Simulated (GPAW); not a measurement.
**Bands by layer and vacuum level of bilayer T-CdBr2**

Wanted: the bands by layer, the work function or ionisation potential, and valence spectra of bilayer T-CdBr2. Spin–orbit coupling is left out of the bands unless a step names it.

Program: GPAW 26.7.0. Level of theory: DFT, PBEsol, PAW datasets of GPAW, plane waves, scalar-relativistic. Results are calculated unless marked as measured.

### Step 1. The structure

The cell holds 6 atoms: 4 Br and 2 Cd. Its edges and angles: a = 3.950 Å, b = 3.950 Å, c = 24.335 Å, α = 90.0°, β = 90.0°, γ = 120.0°. It derives from CdBr2. How the cell was made: sheets cut from a layered crystal; 2 sheets. Regions: L1, 1 atom (1 Br); L2, 1 atom (1 Cd); L3, 1 atom (1 Br); rest, 3 atoms (2 Br and 1 Cd). Vacuum lies along c.

Structure file:

```xyz
6
Lattice="3.9500 0.0000 0.0000 -1.9750 3.4208 0.0000 0.0000 0.0000 24.3350" Properties=species:S:1:pos:R:3
Br    0.0000    0.0000   16.8350
Cd    0.0000    2.2805   15.2792
Br    1.9750    1.1403   13.7233
Br    0.0000    2.2805   10.6117
Cd    1.9750    1.1403    9.0558
Br    0.0000    0.0000    7.5000
```

### Step 2. Relaxing the atoms

The cut or typed positions aren't at rest, and spectra shift with geometry, so the relaxation comes first.

run.py reads:

```python
import json
import numpy as np
from ase import Atoms
from ase.parallel import paropen
from gpaw import GPAW, PW, FermiDirac, Mixer, MixerDif, setup_paths
from ase.constraints import FixAtoms
from ase.optimize import BFGS

setup_paths.insert(0, '.')
atoms = Atoms(['Br', 'Cd', 'Br', 'Br', 'Cd', 'Br'],
              cell=[[3.95, 0.0, 0.0], [-1.975, 3.4208, 0.0], [0.0, 0.0, 24.335]],
              scaled_positions=[[0.0, 0.0, 0.691802], [0.333333, 0.666667, 0.627868], [0.666667, 0.333333, 0.563934], [0.333333, 0.666667, 0.436066], [0.666667, 0.333333, 0.372132], [0.0, 0.0, 0.308198]],
              pbc=(True, True, True))
params = dict(mode=PW(420),
              xc='PBEsol',
              kpts={'size': (6, 6, 1), 'gamma': True},
              occupations=FermiDirac(0.02),
              nbands=-8,
              maxiter=200,
              txt='gs.txt',
              mixer=Mixer(0.05, 8, 80))
atoms.calc = calc = GPAW(**params)
opt = BFGS(atoms, trajectory='relax.traj', logfile='relax.log')
done = opt.run(fmax=0.03, steps=45)
atoms.get_potential_energy()
ef = calc.get_fermi_level()
nk, ns = len(calc.get_ibz_k_points()), calc.get_number_of_spins()
out = dict(free=atoms.get_potential_energy(force_consistent=True), ef=ef, nel=calc.get_number_of_electrons(), cell=atoms.cell[:], frac=atoms.get_scaled_positions(wrap=False),
           eig=[[calc.get_eigenvalues(k, s) for k in range(nk)] for s in range(ns)], forces=atoms.get_forces(apply_constraint=False), done=bool(done))
out['v'] = calc.get_electrostatic_potential().mean(axis=(0, 1))
with paropen('out.json', 'w') as f:
    json.dump(out, f, default=lambda a: a.tolist())
```

Launch:

```sh
gpaw-setup -f PBEsol Br > setup.log
gpaw-setup -f PBEsol Cd > setup.log
OMP_NUM_THREADS=1 mpirun -n 4 gpaw python run.py > run.log
```

Numbers of over 12 decimals in the logs are rounded to 6 here.

What it wrote:

```text
__  _  _
 | _ |_)|_||  |
 |__||  | ||/\| - 26.7.0

units:  Angstrom and eV
cores:  4
OpenMP: True

Versions:

Paths:

Git-hashes:

OMP_NUM_THREADS: 1

Environment variables:
  GPAW_CPUPY:          False
  GPAW_DEBUG:          False
  GPAW_MPI_BACKEND:    cgpaw
  GPAW_MPI_OPTIONS:    None
  GPAW_NO_C_EXTENSION: False
  GPAW_NO_GPU_MPI:     False
  GPAW_TRACE:          False
  GPAW_USE_GPUS:       False

Input parameters:
  mode=PW(ecut=420.0),
  kpts=MonkhorstPack(size=(6, 6, 1), gamma=True),
  maxiter=200,
  mixer=Pulay(name='pulay', nmaxold=8, beta=0.05, weight=80, sigma=0.015, g_ss=None),
  nbands=-8,
  occupations=Occupations(name='fermi-dirac', width=0.02, fixmagmom=False),
  xc=XC(name='PBEsol')

Diagonalizing LCAO Hamiltonian
Converting LCAO to pw mode

       Br
         Cd

             Br

         Br

             Cd

       Br

Atoms  # Å, Bohr magnetons
|   | symbol |         x |        y |         z |    initial magnetic moments |
|---|--------|-----------|----------|-----------|-----------------------------|
| 0 |     Br |  0.000000 | 0.000000 | 16.835002 | ( 0.0000,  0.0000,  0.0000) |
| 1 |     Cd | -0.000002 | 2.280534 | 15.279168 | ( 0.0000,  0.0000,  0.0000) |
| 2 |     Br |  1.975002 | 1.140266 | 13.723334 | ( 0.0000,  0.0000,  0.0000) |
| 3 |     Br | -0.000002 | 2.280534 | 10.611666 | ( 0.0000,  0.0000,  0.0000) |
| 4 |     Cd |  1.975002 | 1.140266 |  9.055832 | ( 0.0000,  0.0000,  0.0000) |
| 5 |     Br |  0.000000 | 0.000000 |  7.499998 | ( 0.0000,  0.0000,  0.0000) |

Unit cell  # Å
| periodic |         x |        y |         z |   lengths |     angles |
|----------|-----------|----------|-----------|-----------|------------|
|      yes |  3.950000 | 0.000000 |  0.000000 |  3.950000 |  90.000000 |
|      yes | -1.975000 | 3.420800 |  0.000000 |  3.950000 |  90.000000 |
|      yes |  0.000000 | 0.000000 | 24.335000 | 24.335000 | 120.000003 |

Number of symmetries: 2
Symmetry operations  # r_c * U_cc + t_c -> r_c
|   | kind |            matrix            |
|---|------|------------------------------|
| 0 |  E   |  1, 0, 0,  0, 1, 0,  0, 0, 1 |
| 1 |  i   | -1, 0, 0,  0,-1, 0,  0, 0,-1 |

BZ-sampling:
  Number of BZ points: 36
  Number of IBZ points: 20

  Monkhorst-Pack size: [6, 6, 1]
  Monkhorst-Pack shift: [0.083333, 0.083333, 0.0]

K-points  # in reciprocal-cell coordinates
|     |                                coordinates |     weight |
|-----|--------------------------------------------|------------|
|   0 | (  0.00000000,   0.00000000,   0.00000000) | 0.02777778 |
|   1 | (  0.00000000,   0.16666667,   0.00000000) | 0.05555556 |
|   2 | (  0.00000000,   0.33333333,   0.00000000) | 0.05555556 |
|   3 | (  0.00000000,   0.50000000,   0.00000000) | 0.02777778 |
|   4 | (  0.16666667,  -0.33333333,   0.00000000) | 0.05555556 |
|   5 | (  0.16666667,  -0.16666667,   0.00000000) | 0.05555556 |
|   6 | (  0.16666667,   0.00000000,   0.00000000) | 0.05555556 |
|   7 | (  0.16666667,   0.16666667,   0.00000000) | 0.05555556 |
|   8 | (  0.16666667,   0.33333333,   0.00000000) | 0.05555556 |
|   9 | (  0.16666667,   0.50000000,   0.00000000) | 0.05555556 |
| ... |                                            |            |
|  19 | (  0.50000000,   0.50000000,   0.00000000) | 0.02777778 |

Plane wave coefficients: 6537
Cutoff: 420.0 eV

Spin-components: 1 (collinear spins)
Bands:           34
Projectors:      32
Spin-degeneracy: 2
Datatype:        complex128

  Storage: CPU
  Wave functions: 71_122_560 bytes (17_780_640 per core)
  Projectors: 54_387_840 bytes (13_596_960 per core)

Parallelization:
  kpt:    4
  domain: 1
  band:   1

Density:
  Valence electrons: 52.0
  Components: 1
  Grid points: [ 20  20 120]
  Charge: 0.0  # |e|

Potential:
  Grid points: [ 20  20 120]

species:
  Br:
    name:    Bromine
    Z:       35.0
    valence: 7
    core:    28
    charge:  0.0  # [|e|]
    compensation charges:
      type: gauss
      rc: 0.35  # [Å]
      lmax: 2
    cutoffs:
      filter: 1.98  # [Å]
      core: 2.38  # [Å]
    projectors
    | kind |    occ | energy [eV] | rcut [Å] |
    |------|--------|-------------|----------|
    |   4s |  2.000 |     -20.120 |    1.111 |
    |   4p |  5.000 |      -7.856 |    1.111 |
    |    s |        |       7.091 |    1.111 |
    |    p |        |      19.355 |    1.111 |
    |    d |        |       0.000 |    1.111 |

    Using partial waves for Br as LCAO basis

  Cd:
    name:    Cadmium
    Z:       48.0
    valence: 12
    core:    36
    charge:  0.0  # [|e|]
    compensation charges:
      type: gauss
      rc: 0.38  # [Å]
      lmax: 2
    cutoffs:
      filter: 2.12  # [Å]
      core: 2.62  # [Å]
    projectors
    | kind |    occ | energy [eV] | rcut [Å] |
    |------|--------|-------------|----------|
    |   5s |  2.000 |      -5.696 |    1.191 |
    |   5p |  0.000 |      -1.145 |    1.228 |
    |   4d | 10.000 |     -11.735 |    1.164 |
    |    s |        |      21.516 |    1.191 |
    |    p |        |      26.066 |    1.228 |
    |    d |        |      15.476 |    1.164 |

    Using partial waves for Cd as LCAO basis

Reference energy: -587626.046954  # eV

eigensolver:
  PPCG
  Converge bands: occupied
  niter=2

density mixing:
  Pulay-Mixer
  Linear mixing parameters: 0.05
  Old densities: 8
  Fourier metric: weight=80, sigma=0.015

occupation numbers:
  Fermi-Dirac:
    width: 0.0200  # eV

poisson solver:
  ecut: 3360.0  # eV

xc functional:
  name: PBEsol with 2 nearest neighbor stencil

Initialization done in: 3.933 s

convergence criteria:
- Maximum [total energy] change in last 3 cyles: 0.0005 eV / valence electron
- Maximum integral of absolute [dens]ity change: 0.0001 electrons / valence electron
- Maximum integral of absolute [eigenst]ate change: 4e-08 eV^2 / valence electron
maximum number of iterations: 200

SCF iterations
|iter     |     time |      energy | eigst |  dens |
|---------|----------|-------------|-------|-------|
|iter:   1|       0s |  -15.878985 | -0.81 |       |
|iter:   2|       2s |  -15.692566 | -2.45 | -1.28 |
|iter:   3|       3s |  -15.126999 | -1.64 | -1.33 |
|iter:   4|       5s |  -15.094120 | -2.24 | -1.57 |
|iter:   5|       6s |  -15.047240 | -2.88 | -1.64 |
|iter:   6|       8s |  -15.050853 | -4.50 | -2.15 |
|iter:   7|       9s |  -15.042667c| -3.61 | -2.02 |
|iter:   8|      10s |  -15.042852c| -4.82 | -2.89 |
|iter:   9|      12s |  -15.042615c| -5.97 | -2.86 |
|iter:  10|      13s |  -15.042405c| -5.28 | -2.99 |
|iter:  11|      14s |  -15.042370c| -5.66 | -3.43 |
|iter:  12|      16s |  -15.042370c| -6.87 | -3.75 |
[...]
|iter:   7|      93s |  -15.045993c| -8.09c| -4.24c|

Converged in 7 steps
SCF loop duration: 9.727 s (1.390 s/step)
Energy contributions relative to reference atoms: (reference = -587626.046954)

Energy contributions:
  Kinetic:          47.072937
  Coulomb:         -42.644678
  Zero:              0.091686
  External:          0.000000
  Xc:              -19.565937
  Entropy:           0.000000
  Spinorbit:         0.000000
  ----------------------------
  Free energy:     -15.045993
  Extrapolated:    -15.045993

dipole moment: (0.000013, 0.000023, 0.000165)  # |e|*Ang

Fermi level: -0.765
Eigenvalues  # (at kpt = [0.000, 0.000, 0.000])
| band index |      eig [eV] | occ [0-2] |
|------------|---------------|-----------|
[...]
|        ... |               |           |
[...]
Gap: 3.044 eV
Transition (v -> c):
  (s=0, k=0, n=25, [0.00, 0.00, 0.00]) -> (s=0, k=0, n=26, [0.00, 0.00, 0.00])
No difference between direct/indirect transitions

Forces  # eV/Ang
|        x |        y |        z |
|----------|----------|----------|
[...]
Force computation time: 0.260  # s

       Br
         Cd

             Br

         Br

             Cd

       Br

Atoms  # Å, Bohr magnetons
|   | symbol |         x |         y |         z |    initial magnetic moments |
|---|--------|-----------|-----------|-----------|-----------------------------|
| 0 |     Br | -0.000005 |  0.000003 | 16.886669 | ( 0.0000,  0.0000,  0.0000) |
| 1 |     Cd | -0.000005 |  2.280536 | 15.321084 | ( 0.0000,  0.0000,  0.0000) |
| 2 |     Br |  1.974992 |  1.140272 | 13.755269 | ( 0.0000,  0.0000,  0.0000) |
| 3 |     Br |  0.000008 |  2.280528 | 10.579731 | ( 0.0000,  0.0000,  0.0000) |
| 4 |     Cd |  1.975005 |  1.140264 |  9.013916 | ( 0.0000,  0.0000,  0.0000) |
| 5 |     Br |  0.000005 | -0.000003 |  7.448331 | ( 0.0000,  0.0000,  0.0000) |

Unit cell  # Å
| periodic |         x |        y |         z |   lengths |     angles |
|----------|-----------|----------|-----------|-----------|------------|
|      yes |  3.950000 | 0.000000 |  0.000000 |  3.950000 |  90.000000 |
|      yes | -1.975000 | 3.420800 |  0.000000 |  3.950000 |  90.000000 |
|      yes |  0.000000 | 0.000000 | 24.335000 | 24.335000 | 120.000003 |

Initialization done in: 0.365 s

convergence criteria:
- Maximum [total energy] change in last 3 cyles: 0.0005 eV / valence electron
- Maximum integral of absolute [dens]ity change: 0.0001 electrons / valence electron
- Maximum integral of absolute [eigenst]ate change: 4e-08 eV^2 / valence electron
maximum number of iterations: 200

SCF iterations
|iter     |     time |      energy | eigst |  dens |
|---------|----------|-------------|-------|-------|
|iter:   1|      95s |  -15.046760c| -4.63 |       |
[...]
|iter:   3|      98s |  -15.046479c| -5.20 | -3.41 |
|iter:   4|      99s |  -15.046444c| -6.13 | -3.80 |
|iter:   5|     100s |  -15.046435c| -6.76 | -4.15c|
|iter:   6|     102s |  -15.046427c| -6.80 | -4.03c|
|iter:   7|     103s |  -15.046427c| -8.25c| -4.30c|

Converged in 7 steps
SCF loop duration: 9.356 s (1.337 s/step)
Energy contributions relative to reference atoms: (reference = -587626.046954)

Energy contributions:
  Kinetic:          47.266619
  Coulomb:         -42.795612
  Zero:              0.091164
  External:          0.000000
  Xc:              -19.608598
  Entropy:          -0.000000
  Spinorbit:         0.000000
  ----------------------------
  Free energy:     -15.046427
  Extrapolated:    -15.046427

dipole moment: (-0.000398, -0.000689, -0.004901)  # |e|*Ang

Fermi level: -0.765
Eigenvalues  # (at kpt = [0.000, 0.000, 0.000])
| band index |      eig [eV] | occ [0-2] |
|------------|---------------|-----------|
[...]
|        ... |               |           |
[...]
Gap: 3.050 eV
Transition (v -> c):
  (s=0, k=0, n=25, [0.00, 0.00, 0.00]) -> (s=0, k=0, n=26, [0.00, 0.00, 0.00])
No difference between direct/indirect transitions

Forces  # eV/Ang
|        x |        y |        z |
|----------|----------|----------|
[...]
|  0.00001 | -0.00001 | -0.00222 |  # Cd   4
|  0.00000 | -0.00000 |  0.01403 |  # Br   5

Force computation time: 0.238  # s

       Br
         Cd

             Br

         Br

             Cd

       Br

Atoms  # Å, Bohr magnetons
|   | symbol |         x |         y |         z |    initial magnetic moments |
|---|--------|-----------|-----------|-----------|-----------------------------|
| 0 |     Br | -0.000005 |  0.000003 | 16.882350 | ( 0.0000,  0.0000,  0.0000) |
| 1 |     Cd | -0.000007 |  2.280537 | 15.322860 | ( 0.0000,  0.0000,  0.0000) |
| 2 |     Br |  1.974993 |  1.140271 | 13.762836 | ( 0.0000,  0.0000,  0.0000) |
| 3 |     Br |  0.000007 |  2.280529 | 10.572164 | ( 0.0000,  0.0000,  0.0000) |
| 4 |     Cd |  1.975007 |  1.140263 |  9.012140 | ( 0.0000,  0.0000,  0.0000) |
| 5 |     Br |  0.000005 | -0.000003 |  7.452650 | ( 0.0000,  0.0000,  0.0000) |

Unit cell  # Å
| periodic |         x |        y |         z |   lengths |     angles |
|----------|-----------|----------|-----------|-----------|------------|
|      yes |  3.950000 | 0.000000 |  0.000000 |  3.950000 |  90.000000 |
|      yes | -1.975000 | 3.420800 |  0.000000 |  3.950000 |  90.000000 |
|      yes |  0.000000 | 0.000000 | 24.335000 | 24.335000 | 120.000003 |

Initialization done in: 0.370 s

convergence criteria:
- Maximum [total energy] change in last 3 cyles: 0.0005 eV / valence electron
- Maximum integral of absolute [dens]ity change: 0.0001 electrons / valence electron
- Maximum integral of absolute [eigenst]ate change: 4e-08 eV^2 / valence electron
maximum number of iterations: 200

SCF iterations
|iter     |     time |      energy | eigst |  dens |
|---------|----------|-------------|-------|-------|
|iter:   1|     105s |  -15.049654c| -3.83 |       |
|iter:   2|     106s |  -15.048768c| -5.47 | -2.87 |
|iter:   3|     107s |  -15.047359c| -4.25 | -2.98 |
|iter:   4|     109s |  -15.047137c| -5.35 | -3.37 |
|iter:   5|     110s |  -15.047061c| -5.74 | -3.76 |
|iter:   6|     111s |  -15.047012c| -5.96 | -3.62 |
|iter:   7|     113s |  -15.047010c| -7.39 | -3.88 |
|iter:   8|     114s |  -15.047008c| -7.24 | -4.04c|
|iter:   9|     116s |  -15.047007c| -7.73c| -4.49c|

Converged in 9 steps
SCF loop duration: 12.045 s (1.338 s/step)
Energy contributions relative to reference atoms: (reference = -587626.046954)

Energy contributions:
  Kinetic:          47.984141
  Coulomb:         -43.390153
  Zero:              0.089952
  External:          0.000000
  Xc:              -19.730947
  Entropy:          -0.000000
  Spinorbit:         0.000000
  ----------------------------
  Free energy:     -15.047007
  Extrapolated:    -15.047007

dipole moment: (-0.000074, -0.000128, -0.000908)  # |e|*Ang

Fermi level: -0.765
Eigenvalues  # (at kpt = [0.000, 0.000, 0.000])
| band index |      eig [eV] | occ [0-2] |
|------------|---------------|-----------|
[...]
|        ... |               |           |
[...]
|         26 |         0.508 |     0.000 |
|         27 |         1.142 |     0.000 |
|         28 |         2.665 |     0.000 |
|         29 |         2.670 |     0.000 |
|         30 |         4.222 |     0.000 |
|         31 |         4.444 |     0.000 |
|         32 |         5.591 |     0.000 |
|         33 |         5.591 |     0.000 |

Gap: 3.066 eV
Transition (v -> c):
  (s=0, k=0, n=25, [0.00, 0.00, 0.00]) -> (s=0, k=0, n=26, [0.00, 0.00, 0.00])
No difference between direct/indirect transitions

Forces  # eV/Ang
|        x |        y |        z |
|----------|----------|----------|
| -0.00000 |  0.00000 |  0.01124 |  # Br   0
| -0.00001 |  0.00000 |  0.00143 |  # Cd   1
|  0.00000 | -0.00000 |  0.02289 |  # Br   2
| -0.00000 |  0.00000 | -0.02289 |  # Br   3
|  0.00001 | -0.00000 | -0.00143 |  # Cd   4
|  0.00000 | -0.00000 | -0.01124 |  # Br   5

Force computation time: 0.247  # s
```

Wall time 2.1 min (4 MPI ranks of Intel Xeon Platinum 8488C (Sapphire Rapids), shared host); 8.2 min of CPU time.

Step by step:

```csv
step,energy less that of the first step (eV),largest force (eV/Å)
1,0.0000,0.0421
2,-0.0001,0.0485
3,-0.0004,0.0365
4,-0.0006,0.0461
5,-0.0010,0.0673
6,-0.0013,0.0612
7,0.0043,0.2017
8,-0.0030,0.0722
9,-0.0036,0.0676
10,-0.0041,0.0563
11,-0.0046,0.0229
```

The atoms that moved most (Å):

```csv
atom,dx,dy,dz,length
Br1,0.000,0.000,0.047,0.047
Br6,0.000,0.000,-0.047,0.047
Cd5,0.000,0.000,-0.044,0.044
Cd2,0.000,0.000,0.044,0.044
Br4,0.000,0.000,-0.040,0.040
Br3,0.000,0.000,0.040,0.040
```

Final coordinates:

```xyz
6
Lattice="3.9500 0.0000 0.0000 -1.9750 3.4208 0.0000 0.0000 0.0000 24.3350" Properties=species:S:1:pos:R:3
Br    0.0000    0.0000   16.8824
Cd    0.0000    2.2805   15.3229
Br    1.9750    1.1403   13.7628
Br    0.0000    2.2805   10.5722
Cd    1.9750    1.1403    9.0121
Br    0.0000    0.0000    7.4526
```

Numbers from this step:

```
free energy                                                         : -15.05 eV
Fermi energy                                                        : -0.7649 eV
gap on the k-mesh                                                   : 3.066 eV
ionisation potential, upper face                                    : 7.125 eV
upper vacuum level less the lowest empty level (Kohn–Sham affinity) : 4.059 eV
ionisation potential, lower face                                    : 7.125 eV
```

The relaxation ends 0.8 meV an atom lower, with a reported largest force of 0.023 eV/Å.

(Part 1 of 3 ends here.)

[Logs are printed without paths, hosts, clocks, repeated set-up lines and the standing remarks that a program may print on its own settings, such as how far it seeks lower states.]

[Hosts, paths, dates, database ids (printed as entryN), source tags and the programs' standing remarks are cut or masked in the printed files.]

[Maps of the electrostatic potential energy from the unnamed code leave out the sawtooth potential of an applied field or a dipole correction, so their vacuum need not be flat; work functions include it.]
